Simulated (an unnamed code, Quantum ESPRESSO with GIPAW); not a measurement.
# C_Q, η_Q and the second-order shift of 17O in BaH4Br2O2

A plane-wave PAW calculation (PBEsol, the unnamed code) gives this electric field gradient, in 10²¹ V/m² and Cartesian axes, at one O site of BaH4Br2O2 (atom 7; water; 4 neighbours; site symmetry 1):

```
      7.9604       -2.2482        7.9608
     -2.2482       -1.2778        5.0494
      7.9608        5.0494       -6.6826
```

17O has spin 5/2, Q = -0.02558 barn and |γ|/2π = 5.7742 MHz/T. The cell is the C2/c form of a database entry, atoms relaxed, static and at 0 K, with no spin-orbit coupling beside its heavy atoms. 

**Task.** Find C_Q, η_Q and ν_Q, and the shift and width of the central transition under fast MAS at 16.4 T and 18.8 T.

1. The tensor is symmetric and traceless. Its eigenvalues, ordered by size, are V_xx = 1.3683, V_yy = 11.4546 and V_zz = -12.8229.

2. η_Q = (V_xx − V_yy)/V_zz = 0.787.

3. C_Q = eQV_zz/h. One unit of 10²¹ V/m² with one barn gives 24.18 MHz, so C_Q = 24.18 × −0.02558 × −12.8229 = 7.931 MHz. A spectrum shows its size, not its sign.

4. ν_Q = 3C_Q/[2I(2I−1)] = 1.190 MHz in size, and P_Q = |C_Q|√(1 + η²/3) = 8.711 MHz.

5. The resonances lie at ν0 = 94.70 and 108.56 MHz, so ν_Q/ν0 is 0.013 at most and second order holds. The centre of gravity moves by δ_Q = −(3/40)(P_Q/ν0)² F × 10⁶ ppm, with F = [I(I+1) − 3/4]/[I²(2I−1)²] = 0.08: -50.8 ppm at 16.4 T and -38.6 ppm at 18.8 T.

6. Summing the second-order term over orientations gives a full width of 115 ppm (11 kHz) and 87.8 ppm (9.5 kHz). In ppm both fall as 1/B²: (16.4/18.8)² = 0.761. The spinning rate must pass the static width for this shape to show cleanly.

Run time: 3.7 s on 8 threads of Arm Neoverse V1, shared host (unnamed code, SCF and fields at the nuclei, PBEsol, BaH4Br2O2, 18 atoms, k-mesh 3×3×3, cutoff 420 eV).

[Banner, clock, file and message-heading lines were taken out of the pw.x and gipaw.x logs.]

[Logs are printed without paths, hosts, clocks, repeated set-up lines and the standing remarks that a program may print on its own settings, such as how far it seeks lower states.]

[Hosts, paths, dates, database ids (printed as entryN), source tags and the programs' standing remarks are cut or masked in the printed files.]

[This study's Quantum ESPRESSO runs used a patched development version (8.0dev).]
